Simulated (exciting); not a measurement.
Two BSE runs for the S K edge of NaYS2, space group R-3m. Run A: exciting, all-electron LAPW+lo, LDA, exchange and screened direct term (singlet BSE), 3×3×3 shifted k points, 36 conduction bands, |G+q| up to 3 bohr⁻¹, full RPA screening with nempty = 65, Lorentzian half width 0.45 eV. Run B has a fault in its input.

Energy from the Kohn–Sham onset, core level to the lowest empty state found on the meshes used; one zero for both, scaled to A's maximum:

```csv
E (eV),A,B
-6.0,0.02,0.02
-5.5,0.02,0.02
-5.0,0.02,0.03
-4.5,0.02,0.03
-4.0,0.03,0.04
-3.5,0.04,0.05
-3.0,0.05,0.06
-2.5,0.06,0.08
-2.0,0.09,0.13
-1.5,0.15,0.23
-1.0,0.32,0.52
-0.5,0.51,0.73
0.0,0.61,0.83
0.5,0.69,0.87
1.0,0.65,0.82
1.5,0.76,0.95
2.0,0.90,1.06
2.5,0.98,1.02
3.0,0.97,0.98
3.5,0.99,0.91
4.0,0.90,0.81
4.5,0.83,0.76
5.0,0.86,0.81
5.5,0.90,0.76
6.0,0.69,0.57
6.5,0.56,0.48
7.0,0.51,0.46
7.5,0.50,0.43
8.0,0.40,0.34
8.5,0.35,0.31
9.0,0.35,0.32
9.5,0.35,0.31
10.0,0.33,0.31
10.5,0.36,0.33
11.0,0.40,0.37
11.5,0.39,0.36
12.0,0.37,0.34
12.5,0.38,0.34
13.0,0.35,0.31
13.5,0.34,0.31
14.0,0.36,0.34
14.5,0.37,0.35
15.0,0.37,0.34
15.5,0.34,0.31
16.0,0.29,0.26
16.5,0.26,0.23
17.0,0.24,0.22
17.5,0.23,0.21
18.0,0.22,0.21
18.5,0.26,0.24
```

What most likely went wrong in run B?

Far too few empty states in the screening (empty states in the screening from 65 to 8). The spectrum differs from run A by 17 % r.m.s. The highest maximum lies at 2.1 eV (1.07), against 3.3 eV (1.00). The first bright state moves from -0.79 to -0.90 eV. Too few states underscreen, so the attraction is too strong. Other settings could leave a like mark; this is the change that was made.

Wall times in the study that this comes from, which may hold more runs than are used here (exciting, LDA, LAPW, NaYS2, 4 atoms, k-mesh 3×3×3), all on 2 MPI ranks of Arm Neoverse V1, shared host:

| run | empty bands | runs | wall time |
| --- | --- | --- | --- |
| SCF | – | 2 | 27 to 28 s each |
| core-level BSE | 36 | 1 | 18 min |
| core-level BSE, from stored matrix elements (altered settings) | 36 | 1 | 6.5 min |

Each time is that of one step. Some steps read the files of earlier runs, which need not all be listed here.

[Banner, clock and machine lines of the logs are left out without a mark of their own.]

[Logs are printed without paths, hosts, clocks, repeated set-up lines and the standing remarks that a program may print on its own settings, such as how far it seeks lower states.]

[Hosts, paths, dates, database ids (printed as entryN), source tags and the programs' standing remarks are cut or masked in the printed files.]
